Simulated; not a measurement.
# BAs (F-43m): converging the high-frequency dielectric constant, part 2 of 2

Wanted: ε∞ of BAs (F-43m) with its errors and cost.

Linear response on several functionals, plane waves, PAW.

So far. Step 2 (Perturbation theory, PBE, 4×4×4): One over ε∞ averages 0.12, well under the quarter of exact exchange in PBE0, which by this rule of thumb may open the gap too far.

In doubt: masses and optical values from hybrid runs of this build are listed as unsure (step 13), which bears on optical spectra.

## Step 9: Sum over states, PBE, 4×4×4

This step: independent-particle optics on PBE, plane waves, PAW.

Input file input.yaml:

```yaml
crystal:
  lattice:
    - [0.0, 2.3885, 2.3885]
    - [2.3885, 0.0, 2.3885]
    - [2.3885, 2.3885, 0.0]
  atoms:
    - { symbol: B, position: [0.0, 0.0, 0.0] }
    - { symbol: As, position: [0.25, 0.25, 0.25] }
kpoints:
  mp_grid: { grid: [4, 4, 4] }
hamiltonian:
  xc: pbe
scf:
  occupations: { method: fixed }
  n_extra_bands: 18
output:
  optics: { e_range: [0, 30], de: 0.1, sigma: 0.2 }
```

Run with:

```
$ dft run input.yaml --threads 3 --pin off --max-ram 92160MiB --backend cuda --events-out ev --progress --plain --runs-dir out --devices 1 --max-vram 13GiB  # rebuilt from the run's record
```

Numbers of over 12 decimals in the logs are rounded to 6 here.

Log:

```text
[...]
GPUs: using 1 of 1 available (devices: 1).
[...]
GPU FFT provider: cuFFT
GPU libraries: cuBLAS 13.8.2, cuFFT 12.4.0, cuSOLVER 12.3.4
Crystal: 2 atoms, lattice volume = 27.252 Å³
Basis set: ecut = 420 eV, 531 PW (Γ)
Bands: 27, of which v1, the nominal top of the filled ones, is band 9 counted from 1 (8 counted from 0)
Symmetry: 24 space group operations
[...]
k-points: 8 of 64 (time reversal used)
[...]
GPU buffer pool allocated for 13824 grid points (all kernels)
[...]
SCF iter   1: F=—  HF=-5011.922487 eV  |F-HF|=—  |Δ(HF+E_count)|=         —  Δρ=2.38e-3  dr2=1.86e-3  ethr=1.77e-3  ⟨swp⟩=4.0  Hψ=852  notcnv=0  defer=107
[...]
SCF iter   9: F=-5011.922122 eV  HF=-5011.922122 eV  |F-HF|=9.09e-13  |Δ(HF+E_count)|=  8.19e-12  Δρ=1.57e-8  dr2=9.68e-14  ethr=1.00e-12  ⟨swp⟩=8.2  Hψ=1168  notcnv=0
SCF 1 converged in 9 iterations: F = -5011.922122 eV  dr2 = 9.68e-14
[...]
Optics k sum: 0 of 8 k-points
Optics k sum: 1 of 8 k-points
[...]
Optics k sum: 8 of 8 k-points
[...]
SCF converged after 9 iterations
Free energy (F): -5011.922122 eV
[...]
Internal energy: -5011.922122 eV  (E = F + TS)
E sigma→0 (E₀):  -5011.922122 eV
Fermi energy:    11.165036 eV
[...]
--- Band table (eV; the first three rows and the last of 8) ---
  k-point 0: bands = [... 5 lower, -4.2503, 11.1650, 11.1650, 11.1650, 14.4294, 14.4294, 14.4294, 15.8418, ... 14 higher]
  k-point 1: bands = [... 5 lower, -3.2481, 6.2221, 10.0135, 10.0135, 14.2240, 15.8104, 15.8104, 19.0706, ... 14 higher]
  k-point 2: bands = [... 5 lower, -1.3782, 2.3752, 9.3407, 9.3407, 13.8497, 15.9414, 15.9414, 20.0425, ... 14 higher]
  k-point 7: bands = [... 5 lower, 0.0929, 3.1084, 5.6692, 5.9670, 16.4229, 17.1040, 17.9664, 18.1978, ... 14 higher]
```

The job ended after 5 s (1 × NVIDIA H100 80GB HBM3 (shared by 6 runs) with 3 threads of AMD EPYC 7R13 (Zen 3), shared host; peak memory 0.96 GiB).

This step gave:

| Property | Result |
| --- | --- |
| ε∞ without local fields (xx, yy, zz) | 10.13, 10.13, 10.13 |
| electrons in the f-sum (xx, yy, zz) | 8.741, 8.741, 8.741 |
| bands in the explicit sum (the static value is completed to all bands) | 27 |

The sum gives ε∞ = 10.13 without local fields.

The ε₂, xx=yy=zz has structure finer than the step of the table below, so its rows give means over 1 eV, whole bins alone (the curve runs from 0 to 30 eV). Peaks (eV: height): 5.6: 39.2.

Independent particles, no local fields, Gaussian width 0.2 eV. Table of ε₂, xx=yy=zz by photon energy; means over each step:

```csv
photon energy (eV),"ε₂, xx=yy=zz"
2,0
3,0.783
4,8.91
5,20.5
6,23.9
7,11.7
8,6.11
9,3.50
10,2.22
11,1.78
12,1.36
13,1.15
14,0.885
15,0.730
16,0.546
17,0.485
18,0.412
19,0.381
20,0.285
21,0.197
22,0.132
23,0.114
24,0.0945
25,0.0928
26,0.0904
27,0.0874
28,0.0775
29,0.0743
```

## Step 10: Sum over states, PBE, 8×8×8

Changes to input.yaml since step 9:

```diff
@@ -9,3 +9,3 @@
 kpoints:
-  mp_grid: { grid: [4, 4, 4] }
+  mp_grid: { grid: [8, 8, 8] }
 hamiltonian:
```

Log:

```text
[...]
GPUs: using 1 of 1 available (devices: 1).
[...]
GPU FFT provider: cuFFT
GPU libraries: cuBLAS 13.8.2, cuFFT 12.4.0, cuSOLVER 12.3.4
Crystal: 2 atoms, lattice volume = 27.252 Å³
Basis set: ecut = 420 eV, 531 PW (Γ)
Bands: 27, of which v1, the nominal top of the filled ones, is band 9 counted from 1 (8 counted from 0)
Symmetry: 24 space group operations
[...]
--- Band table (eV; the first three rows and the last of 29) ---
  k-point 0: bands = [... 5 lower, -4.2770, 11.1267, 11.1267, 11.1267, 14.4073, 14.4073, 14.4073, 15.8003, ... 14 higher]
  k-point 1: bands = [... 5 lower, -4.0209, 9.1629, 10.6890, 10.6890, 14.5218, 14.9846, 14.9846, 17.0810, ... 14 higher]
  k-point 2: bands = [... 5 lower, -3.2753, 6.1921, 9.9790, 9.9790, 14.1913, 15.7861, 15.7861, 19.0311, ... 14 higher]
  k-point 28: bands = [... 5 lower, 0.0641, 3.0745, 5.6456, 5.9402, 16.3925, 17.0683, 17.9428, 18.1741, ... 14 higher]
[key lines of the parts left out:]
SCF converged after 8 iterations
Free energy (F): -5012.098094 eV
Fermi energy:    11.126702 eV
```

Run time: 5.5 s. Hardware: 1 × NVIDIA H100 80GB HBM3 (shared by 6 runs) with 3 threads; peak memory 0.99 GiB; 10 s of CPU time.

Numbers from this step:

```
ε∞ without local fields (xx, yy, zz)                                   : 10.10, 10.10, 10.10
electrons in the f-sum (xx, yy, zz)                                    : 8.706, 8.706, 8.706
bands in the explicit sum (the static value is completed to all bands) : 27
```

The sum gives ε∞ = 10.10 without local fields.

The ε₂, xx=yy=zz has structure finer than the step of the table below, so its rows give means over 1 eV, whole bins alone (the curve runs from 0 to 30 eV). Peaks (eV: height): 5.6: 39.4.

Independent particles, no local fields, Gaussian width 0.2 eV. Table of ε₂, xx=yy=zz by photon energy; means over each step:

```
photon energy (eV)  ε₂, xx=yy=zz
                 2             0
                 3         0.716
                 4          8.87
                 5          20.3
                 6          24.0
                 7          11.8
                 8          6.13
                 9          3.50
                10          2.22
                11          1.76
                12          1.36
                13          1.15
                14         0.888
                15         0.731
                16         0.547
                17         0.487
                18         0.414
                19         0.383
                20         0.285
                21         0.198
                22         0.132
                23         0.114
                24        0.0944
                25        0.0934
                26        0.0910
                27        0.0879
                28        0.0779
                29        0.0746
```

## Step 11: Sum over states, PBE, 12×12×12

Changes to input.yaml since step 10:

```diff
@@ -9,3 +9,3 @@
 kpoints:
-  mp_grid: { grid: [8, 8, 8] }
+  mp_grid: { grid: [12, 12, 12] }
 hamiltonian:
```

Log:

```text
[...]
GPUs: using 1 of 1 available (devices: 1).
[...]
GPU FFT provider: cuFFT
GPU libraries: cuBLAS 13.8.2, cuFFT 12.4.0, cuSOLVER 12.3.4
Crystal: 2 atoms, lattice volume = 27.252 Å³
Basis set: ecut = 420 eV, 531 PW (Γ)
Bands: 27, of which v1, the nominal top of the filled ones, is band 9 counted from 1 (8 counted from 0)
Symmetry: 24 space group operations
[...]
--- Band table (eV; the first three rows and the last of 72) ---
  k-point 0: bands = [... 5 lower, -4.2777, 11.1256, 11.1256, 11.1256, 14.4067, 14.4067, 14.4067, 15.7991, ... 14 higher]
  k-point 1: bands = [... 5 lower, -4.1635, 10.0873, 10.9072, 10.9072, 14.5534, 14.6946, 14.6946, 16.4288, ... 14 higher]
  k-point 2: bands = [... 5 lower, -3.8247, 8.1697, 10.4450, 10.4450, 14.4268, 15.2944, 15.2944, 17.7731, ... 14 higher]
  k-point 71: bands = [... 5 lower, 0.0633, 3.0735, 5.6450, 5.9395, 16.3916, 17.0673, 17.9422, 18.1734, ... 14 higher]
[key lines of the parts left out:]
SCF converged after 8 iterations
Free energy (F): -5012.100588 eV
Fermi energy:    11.125638 eV
```

It took 8.5 s on 1 × NVIDIA H100 80GB HBM3 (shared by 6 runs) with 3 threads; peak memory 1.1 GiB; 13 s of CPU time.

Numbers from this step:

- ε∞ without local fields (xx, yy, zz): 10.10, 10.10, 10.10
- electrons in the f-sum (xx, yy, zz): 8.712, 8.712, 8.712
- bands in the explicit sum (the static value is completed to all bands): 27

The sum gives ε∞ = 10.10 without local fields.

## Step 12: A faulty input

This step: dielectric response by perturbation theory, PBE, plane waves, PAW.

input.yaml, the sections that differ from step 11:

```yaml
kpoints:
  mp_grid: { grid: [1, 1, 1] }
scf:
  occupations: { method: fixed }
dielectric:
  field_mesh: kpoints
# crystal, hamiltonian: as in step 11
# output: removed
```

Log:

```text
GPUs: using 1 of 1 available (devices: 1).
[...]
GPU FFT provider: cuFFT
GPU libraries: cuBLAS 13.8.2, cuFFT 12.4.0, cuSOLVER 12.3.4
Crystal: 2 atoms, lattice volume = 27.252 Å³
Basis set: ecut = 420 eV, 531 PW (Γ), exchange–correlation on 48×48×48 points (8 copies of the dense FFT grid, shifted against one another)
Bands: 13, of which v1, the nominal top of the filled ones, is band 9 counted from 1 (8 counted from 0)
Symmetry: 24 space group operations
k-points: 1
[...]
GPU buffer pool allocated for 13824 grid points (all kernels)
[...]
SCF iter   1: F=—  HF=-4990.373878 eV  |F-HF|=—  |Δ(HF+E_count)|=         —  Δρ=9.52e-2  dr2=2.72e0  ethr=1.77e-3  ⟨swp⟩=4.0  Hψ=59  notcnv=0  defer=1
[...]
SCF iter  10: F=-4989.628107 eV  HF=-4989.628107 eV  |F-HF|=3.64e-12  |Δ(HF+E_count)|=  1.06e-10  Δρ=1.84e-7  dr2=7.99e-12  ethr=1.00e-12  ⟨swp⟩=3.0  Hψ=44  notcnv=0
SCF 1 converged in 10 iterations: F = -4989.628107 eV  dr2 = 7.99e-12
[...]
SCF converged after 10 iterations
Free energy (F): -4989.628107 eV
[...]
Internal energy: -4989.628107 eV  (E = F + TS)
E sigma→0 (E₀):  -4989.628107 eV
Fermi energy:    12.373432 eV
[...]
--- Band table (eV) ---
  k-point 0: bands = [... 5 lower, -3.4153, 12.3734, 12.3734, 12.3734, 15.2675, 15.2675, 15.2675, 17.1631]
[...]
ε∞ (high-frequency dielectric tensor):
        4.521003     0.000000     0.000000
       -0.000000     4.521003     0.000000
        0.000000     0.000000     4.521003
  Born effective charges Z* (e; rows j = field, columns β = displacement):
    site 0:
        -0.07438   -0.00000    0.00000
         0.00000   -0.07438    0.00000
         0.00000    0.00000   -0.07438
    site 1:
         0.07438    0.00000   -0.00000
        -0.00000    0.07438   -0.00000
         0.00000   -0.00000    0.07438
  Z* charge neutrality: 7.045e-5 e pre-enforcement
[...]
```

Run time: 3.1 s. Hardware: 1 × NVIDIA H100 80GB HBM3 (shared by 6 runs) with 3 threads; peak memory 0.91 GiB; 3 s of CPU time.

The run ended normally, though the input holds a fault or crude settings.

The fault: perturbation theory at the zone centre alone. One point can't sample the zone of a small cell, so density and response are both far off.

## Step 13: Sum over states, HSE06, 6×6×6

The independent-particle spectrum shows where the oscillator strength lies, before excitons and local fields.

This step: independent-particle optics on HSE06, plane waves, PAW.

Changes to input.yaml since step 12:

```diff
@@ -9,8 +9,9 @@
 kpoints:
-  mp_grid: { grid: [1, 1, 1] }
+  mp_grid: { grid: [6, 6, 6] }
 hamiltonian:
-  xc: pbe
+  xc: hse06
 scf:
   occupations: { method: fixed }
-dielectric:
-  field_mesh: kpoints
+  n_extra_bands: 12
+output:
+  optics: { e_range: [0, 30], de: 0.1, sigma: 0.2 }
```

Log:

```text
[...]
GPUs: using 1 of 1 available (devices: 1).
[...]
davidson cushion auto → on  (no smearing: the cushion is to keep the highest requested band from converging to the state above it; pin scf.eigensolver.cushion to override)
[...]
GPU FFT provider: cuFFT
GPU libraries: cuBLAS 13.8.2, cuFFT 12.4.0, cuSOLVER 12.3.4
Crystal: 2 atoms, lattice volume = 27.252 Å³
Basis set: ecut = 420 eV, 531 PW (Γ)
[...]
Fermi energy:    10.743506 eV
[...]
--- Band table (eV; the first three rows and the last of 16) ---
  k-point 0: bands = [... 5 lower, -6.2073, 10.7435, 10.7435, 10.7435, 14.8612, 14.8612, 14.8612, 16.6117, ... 8 higher]
  k-point 1: bands = [... 5 lower, -5.7072, 7.5494, 10.0181, 10.0181, 14.9405, 15.8145, 15.8145, 18.6012, ... 8 higher]
  k-point 2: bands = [... 5 lower, -4.3026, 3.3356, 9.0945, 9.0945, 14.4844, 16.5212, 16.5212, 20.6733, ... 8 higher]
  k-point 15: bands = [... 5 lower, -1.3637, 1.5981, 5.1259, 5.3401, 15.3368, 15.6247, 20.6804, 20.9040, ... 8 higher]
[key lines of the parts left out:]
Free energy (F): -5013.475669 eV
```

Run time: 14 s. Hardware: 1 × NVIDIA H100 80GB HBM3 (shared by 6 runs) with 3 threads; peak memory 1.1 GiB; 13 s of CPU time.

This step gave:

```yaml
eps_infinity_without_local_fields_xx_yy_zz: 9.063, 9.063, 9.063
electrons_in_the_f_sum_xx_yy_zz: 9.521, 9.521, 9.521
bands_in_the_explicit_sum_the_static_value_is_completed_to_all_bands: 21
```

The sum gives ε∞ = 9.06 without local fields.

## Step 14: The values together

Times are wall times on 1 × NVIDIA H100 80GB HBM3 (shared by 6 runs) with 3 threads of AMD EPYC 7R13 (Zen 3), shared host, good to a factor of about two.

```csv
run,"ε∞, low",middle,high,mean,time
"perturbation theory, PBE, 4×4×4",8.22,8.22,8.22,8.22,4.2 s
"perturbation theory, PBE, 6×6×6",9.18,9.18,9.18,9.18,4.1 s
"perturbation theory, PBE, 10×10×10",9.70,9.70,9.70,9.70,11 s
"perturbation theory, PBE, 12×12×12",9.75,9.75,9.75,9.75,17 s
"perturbation theory, LDA, 8×8×8 (response on 512 points)",9.77,9.77,9.77,9.77,14 s
"perturbation theory, r2SCAN, 8×8×8 (response on 512 points)",9.30,9.30,9.30,9.30,26 s
"perturbation theory, PBE, 8×8×8 (response on 512 points)",9.77,9.77,9.77,9.77,14 s
"sum over states, PBE, 4×4×4",10.13,10.13,10.13,10.13,5 s
"sum over states, PBE, 8×8×8",10.10,10.10,10.10,10.10,5.5 s
"sum over states, PBE, 12×12×12",10.10,10.10,10.10,10.10,8.5 s
"perturbation theory, PBE, 1×1×1 (perturbation theory at the zone centre alone)",4.52,4.52,4.52,4.52,3.1 s
"sum over states, HSE06, 6×6×6",9.06,9.06,9.06,9.06,14 s
```

## Step 15: Outcome

| Quantity | Value |
| --- | --- |
| perturbation theory, PBE, 12×12×12 | 9.75, 9.75, 9.75 |
| sum over states, PBE, 12×12×12 | 10.10, 10.10, 10.10 |
| perturbation theory, LDA, 8×8×8 (response on 512 points) | 9.77, 9.77, 9.77 |
| perturbation theory, r2SCAN, 8×8×8 (response on 512 points) | 9.30, 9.30, 9.30 |
| perturbation theory, PBE, 8×8×8 (response on 512 points) | 9.77, 9.77, 9.77 |
| sum over states, HSE06, 6×6×6 | 9.06, 9.06, 9.06 |

What this shows: By perturbation theory the mean goes from 8.22 on 4×4×4 to 9.75 on 12×12×12; the last step moves it by 0.5 %. By sum over states the mean goes from 10.13 on 4×4×4 to 10.10 on 12×12×12; the last step moves it by 0.0 %. The program integrates within each cell of the mesh, so this is no plain sum over the typed points. On 8×8×8 the functionals give 9.77 (LDA), 9.30 (r2SCAN) and 9.77 (PBE). The sum over HSE06 states gives 9.06; its wider gap lowers the response. Faulty inputs that left ε∞ within 3 % of the sound run are not shown: four empty bands in the optics, optics on a mesh far too coarse and cutoff far too low. Perturbation theory holds local fields and the xc kernel, the sum over states neither; ions are clamped in both.

[Paths, hosts, dates, memory and timing lines, banners, echoed tables and standing remarks are left out of the program output.]

[Logs are printed without paths, hosts, clocks, repeated set-up lines and the standing remarks that a program may print on its own settings, such as how far it seeks lower states.]

[Runs of the session that timed out or met a known fault of the program may be left out.]

[Cells called generated may have been cut or substituted from an entry of the Crystallography Open Database or the Materials Project.]

[Hosts, paths, dates, database ids (printed as entryN), source tags and the programs' standing remarks are cut or masked in the printed files.]
